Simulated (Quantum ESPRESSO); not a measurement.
# Ca2Pb: band edges, effective masses and transport, part 5 of 6

How do electrons and holes move in Ca2Pb? Find the band edges, their curvature and the transport coefficients against doping.

Quantum ESPRESSO 7.5; DFT PBEsol, scalar-relativistic, plane waves, PseudoDojo stringent norm-conserving pseudopotentials.

So far, gap on the ground-state mesh (eV): step 2 (a first look on a coarse mesh) 0.621; step 3 (relaxing the structure) 0.622. The relaxed cell has a = 7.528 Å (conventional setting).

### 7. Locating the extrema

An extremum need not lie on a mesh point. Small steps around each candidate give slope and curvature, and a Newton step moves towards the true extremum.

bands.in

```
&CONTROL
  verbosity = 'high'
  calculation = 'bands'
  prefix      = 'x'
  outdir      = './tmp'
  pseudo_dir  = './pseudo'
/
&SYSTEM
  nbnd = 30
  ibrav       = 0
  nat         = 3
  ntyp        = 2
  ecutwfc     = 88.0
  occupations = 'fixed'
/
&ELECTRONS
  diago_full_acc = .true.
  diago_thr_init = 1.0d-9
  conv_thr         = 1.0d-12
  mixing_beta      = 0.7
  electron_maxstep = 100
/
ATOMIC_SPECIES
 Ca     40.0780  Ca.upf
 Pb    207.2000  Pb.upf
CELL_PARAMETERS angstrom
     0.000000000    3.764193452    3.764193452
     3.764193452    0.000000000    3.764193452
     3.764193452    3.764193452    0.000000000
ATOMIC_POSITIONS crystal
 Ca     0.750000000   0.750000000   0.750000000
 Ca     0.250000000   0.250000000   0.250000000
 Pb     0.000000000   0.000000000   0.000000000
K_POINTS crystal
 19
   0.000000000  0.214285714 -0.357142857 1
   0.000000000  0.245215193 -0.326213378 1
   0.030929479  0.214285714 -0.326213378 1
   0.030929479  0.245215193 -0.357142857 1
   0.021870444  0.236156158 -0.313401969 1
  -0.021870444  0.236156158 -0.357142857 1
   0.021870444  0.258026603 -0.335272413 1
  -0.021870444  0.214285714 -0.335272413 1
   0.043740888  0.236156158 -0.335272413 1
   0.000000000  0.192415270 -0.335272413 1
   0.000000000  0.183356236 -0.388072336 1
  -0.030929479  0.214285714 -0.388072336 1
  -0.030929479  0.183356236 -0.357142857 1
  -0.021870444  0.192415270 -0.400883745 1
   0.021870444  0.192415270 -0.357142857 1
  -0.021870444  0.170544826 -0.379013301 1
   0.021870444  0.214285714 -0.379013301 1
  -0.043740888  0.192415270 -0.379013301 1
   0.000000000  0.236156158 -0.379013301 1
```

Started as:

```
$ OMP_NUM_THREADS=1 mpirun -n 4 pw.x -nk 4 -in bands.in > bands.out
```

Output:

```text
[banner, memory and clock lines left out]
Program PWSCF v.7.5

     Atomic positions and unit cell read from directory:
     ./tmp/x.save/

     Message from routine setup:
     using ibrav=0 with symmetry is DISCOURAGED, use correct ibrav instead

     G-vector sticks info

     bravais-lattice index     =            0
     lattice parameter (alat)  =      10.0597  a.u.
     unit-cell volume          =     719.8507 (a.u.)^3
     number of atoms/cell      =            3
     number of atomic types    =            2
     number of electrons       =        42.00
     number of Kohn-Sham states=           30
     kinetic-energy cutoff     =      88.0000  Ry
     charge density cutoff     =     352.0000  Ry
     Exchange-correlation= PBESOL
                           (   1   4  10   8   0   0   0)

     celldm(1)=  10.059718  celldm(2)=   0.000000  celldm(3)=   0.000000
     celldm(4)=   0.000000  celldm(5)=   0.000000  celldm(6)=   0.000000

     crystal axes: (cart. coord. in units of alat)
               a(1) = (   0.000000   0.707107   0.707107 )
               a(2) = (   0.707107   0.000000   0.707107 )
               a(3) = (   0.707107   0.707107   0.000000 )

     reciprocal axes: (cart. coord. in units 2 pi/alat)
               b(1) = ( -0.707107  0.707107  0.707107 )
               b(2) = (  0.707107 -0.707107  0.707107 )
               b(3) = (  0.707107  0.707107 -0.707107 )

     PseudoPot. # 1 for Ca read from file:
     ./pseudo/Ca.upf
     Pseudo is Norm-conserving + core correction, Zval = 10.0
     Using radial grid of 1746 points,  6 beta functions with:
                l(1) =   0
                l(2) =   0
                l(3) =   1
                l(4) =   1
                l(5) =   2
                l(6) =   2

     PseudoPot. # 2 for Pb read from file:
     ./pseudo/Pb.upf
     Pseudo is Norm-conserving + core correction, Zval = 22.0
     Using radial grid of 1678 points,  6 beta functions with:
                l(1) =   0
                l(2) =   0
                l(3) =   1
                l(4) =   1
                l(5) =   2
                l(6) =   2

     atomic species   valence    mass     pseudopotential
     Ca               10.00    40.07800     Ca( 1.00)
     Pb               22.00   207.20000     Pb( 1.00)

     48 Sym. Ops., with inversion, found

   Cartesian axes

     site n.     atom                  positions (alat units)
         1        Ca     tau(   1) = (   1.0606602   1.0606602   1.0606602  )
         2        Ca     tau(   2) = (   0.3535534   0.3535534   0.3535534  )
         3        Pb     tau(   3) = (   0.0000000   0.0000000   0.0000000  )

   Crystallographic axes

     site n.     atom                  positions (cryst. coord.)
         1        Ca     tau(   1) = (  0.7500000  0.7500000  0.7500000  )
         2        Ca     tau(   2) = (  0.2500000  0.2500000  0.2500000  )
         3        Pb     tau(   3) = (  0.0000000  0.0000000  0.0000000  )

     number of k points=    19
                       cart. coord. in units 2pi/alat
        k(    1) = (  -0.1010153  -0.4040610   0.4040610), wk =   0.1052632
        k(    2) = (  -0.0572744  -0.4040610   0.4040610), wk =   0.1052632
        k(    3) = (  -0.1010153  -0.3603201   0.4040610), wk =   0.1052632
        k(    4) = (  -0.1010153  -0.4040610   0.4478019), wk =   0.1052632
        k(    5) = (  -0.0700858  -0.3731315   0.4040610), wk =   0.1052632
        k(    6) = (  -0.0700858  -0.4349905   0.4040610), wk =   0.1052632
        [...]

                       cryst. coord.
        k(    1) = (   0.0000000   0.2142857  -0.3571429), wk =   0.1052632
        k(    2) = (   0.0000000   0.2452152  -0.3262134), wk =   0.1052632
        k(    3) = (   0.0309295   0.2142857  -0.3262134), wk =   0.1052632
        k(    4) = (   0.0309295   0.2452152  -0.3571429), wk =   0.1052632
        k(    5) = (   0.0218704   0.2361562  -0.3134020), wk =   0.1052632
        k(    6) = (  -0.0218704   0.2361562  -0.3571429), wk =   0.1052632
        [...]

     Dense  grid:    80251 G-vectors     FFT dimensions: (  64,  64,  64)

     Dynamical RAM for                 wfc:       4.59 MB

     Dynamical RAM for     wfc (w. buffer):       4.59 MB

     Dynamical RAM for           str. fact:       2.45 MB

     Dynamical RAM for           local pot:       0.00 MB

     Dynamical RAM for          nlocal pot:       8.27 MB

     Dynamical RAM for                qrad:       3.01 MB

     Dynamical RAM for          rho,v,vnew:       9.67 MB

     Dynamical RAM for           G-vectors:       5.20 MB

     Dynamical RAM for          h,s,v(r/c):       0.16 MB

     Dynamical RAM for          <psi|beta>:       0.02 MB

     Dynamical RAM for                 psi:       9.19 MB

     Dynamical RAM for                hpsi:       9.19 MB

     Dynamical RAM for      wfcinit/wfcrot:       9.21 MB

     The potential is recalculated from file :
     ./tmp/x.save/charge-density

     Starting wfcs are   23 randomized atomic wfcs +    7 random wfcs

     Band Structure Calculation
     Davidson diagonalization with overlap

     Computing kpt #:     1  of     5 on this pool

     Computing kpt #:     2  of     5 on this pool

     Computing kpt #:     3  of     5 on this pool

     Computing kpt #:     4  of     5 on this pool

     Computing kpt #:     5  of     5 on this pool

     ethr =  1.00E-09,  avg # of iterations = 39.1

     End of band structure calculation

          k =-0.1010-0.4041 0.4041 ( 10050 PWs)   bands (ev):

  -131.4237 -73.0388 -73.0388 -73.0388 -33.9861 -33.9825 -15.1289 -15.0938
   -15.0883 -15.0575 -15.0569 -15.0198  -8.4635  -8.4589  -8.4552  -8.4176
    -8.4171  -0.5119   5.1060   5.9791   6.8078   8.3978   9.2985   9.5668
     9.7091  10.0918  10.4752  10.7381  10.9185  11.6248

          k =-0.0573-0.4041 0.4041 ( 10044 PWs)   bands (ev):

  -131.4237 -73.0388 -73.0388 -73.0388 -33.9863 -33.9822 -15.1327 -15.0943
   -15.0886 -15.0572 -15.0564 -15.0160  -8.4627  -8.4598  -8.4552  -8.4176
    -8.4171  -0.5084   5.1948   5.8452   6.8077   8.3442   9.3259   9.5515
     9.6596  10.2370  10.5160  10.7566  10.9864  11.6042

          k =-0.1010-0.3603 0.4041 ( 10043 PWs)   bands (ev):

  -131.4237 -73.0388 -73.0388 -73.0388 -33.9868 -33.9817 -15.1274 -15.0931
   -15.0794 -15.0680 -15.0561 -15.0209  -8.4634  -8.4583  -8.4551  -8.4176
    -8.4172  -0.5326   5.0885   6.0704   6.8008   8.4751   9.2259   9.6375
     9.7370  10.0446  10.4985  10.6860  10.9563  11.5308

          k =-0.1010-0.4041 0.4478 ( 10048 PWs)   bands (ev):

  -131.4237 -73.0388 -73.0388 -73.0388 -33.9853 -33.9832 -15.1304 -15.1021
   -15.0891 -15.0582 -15.0468 -15.0188  -8.4636  -8.4594  -8.4553  -8.4176
    -8.4169  -0.4924   5.1327   5.8968   6.7984   8.3099   9.3270   9.5273
     9.6756  10.1781  10.4454  10.8014  10.9047  11.7168

     [... levels at further points cut ...]
          k =-0.1010-0.4350 0.4350 ( 10044 PWs)   bands (ev):

  -131.4237 -73.0388 -73.0388 -73.0388 -33.9850 -33.9835 -15.1311 -15.1000
   -15.0950 -15.0508 -15.0503 -15.0183  -8.4636  -8.4595  -8.4554  -8.4177
    -8.4168  -0.4868   5.1409   5.8690   6.8056   8.2752   9.3567   9.4858
     9.6780  10.1995  10.4405  10.8334  10.8842  11.7458

     XML data file, pseudopotentials, collected wavefunctions
```

The job ended after 14 s (4 MPI ranks of Arm Neoverse V2, shared host; peak memory 0.1 GiB; 56 s of CPU time).

### 8. Locating the extrema

bands.in

```
&CONTROL
  verbosity = 'high'
  calculation = 'bands'
  prefix      = 'x'
  outdir      = './tmp'
  pseudo_dir  = './pseudo'
/
&SYSTEM
  nbnd = 30
  ibrav       = 0
  nat         = 3
  ntyp        = 2
  ecutwfc     = 88.0
  occupations = 'fixed'
/
&ELECTRONS
  diago_full_acc = .true.
  diago_thr_init = 1.0d-9
  conv_thr         = 1.0d-12
  mixing_beta      = 0.7
  electron_maxstep = 100
/
ATOMIC_SPECIES
 Ca     40.0780  Ca.upf
 Pb    207.2000  Pb.upf
CELL_PARAMETERS angstrom
     0.000000000    3.764193452    3.764193452
     3.764193452    0.000000000    3.764193452
     3.764193452    3.764193452    0.000000000
ATOMIC_POSITIONS crystal
 Ca     0.750000000   0.750000000   0.750000000
 Ca     0.250000000   0.250000000   0.250000000
 Pb     0.000000000   0.000000000   0.000000000
K_POINTS crystal
 19
   0.000000000  0.188312616 -0.371794438 1
   0.000000000  0.198622442 -0.361484612 1
   0.010309826  0.188312616 -0.361484612 1
   0.010309826  0.198622442 -0.371794438 1
   0.007290148  0.195602764 -0.357214142 1
  -0.007290148  0.195602764 -0.371794438 1
   0.007290148  0.202892912 -0.364504290 1
  -0.007290148  0.188312616 -0.364504290 1
   0.014580296  0.195602764 -0.364504290 1
   0.000000000  0.181022468 -0.364504290 1
   0.000000000  0.178002789 -0.382104264 1
  -0.010309826  0.188312616 -0.382104264 1
  -0.010309826  0.178002789 -0.371794438 1
  -0.007290148  0.181022468 -0.386374734 1
   0.007290148  0.181022468 -0.371794438 1
  -0.007290148  0.173732320 -0.379084586 1
   0.007290148  0.188312616 -0.379084586 1
  -0.014580296  0.181022468 -0.379084586 1
   0.000000000  0.195602764 -0.379084586 1
```

Output:

```text
[banner, memory and clock lines left out]
Program PWSCF v.7.5

     Atomic positions and unit cell read from directory:
     ./tmp/x.save/

     Message from routine setup:
     using ibrav=0 with symmetry is DISCOURAGED, use correct ibrav instead

     G-vector sticks info

     bravais-lattice index     =            0
     lattice parameter (alat)  =      10.0597  a.u.
     unit-cell volume          =     719.8507 (a.u.)^3
     number of atoms/cell      =            3
     number of atomic types    =            2
     number of electrons       =        42.00
[...]
k =-0.1297-0.3815 0.3961 ( 10044 PWs)   bands (ev):

[...]
9.7766   9.9357  10.4399  10.6833  10.8769  11.5845

          k =-0.1297-0.3961 0.4106 ( 10047 PWs)   bands (ev):

[...]
9.7500   9.9860  10.4231  10.7208  10.8634  11.6374

     [... levels at further points cut ...]
          k =-0.1297-0.4064 0.4064 ( 10048 PWs)   bands (ev):

[...]
-15.0885 -15.0572 -15.0568 -15.0233  -8.4640  -8.4583  -8.4552  -8.4176
    -8.4171  -0.5133   5.0480   6.0724   6.8078   8.4392   9.2821   9.5713
     9.7479   9.9946  10.4205  10.7292  10.8596  11.6474

     XML data file, pseudopotentials, collected wavefunctions
```

It took 13 s on 4 MPI ranks; peak memory 0.1 GiB.

(Continued in part 6 of 6.)

[Launcher and loader lines and one remark on files are left out of these logs.]

[Logs are printed without paths, hosts, clocks, repeated set-up lines and the standing remarks that a program may print on its own settings, such as how far it seeks lower states.]

[Hosts, paths, dates, database ids (printed as entryN), source tags and the programs' standing remarks are cut or masked in the printed files.]
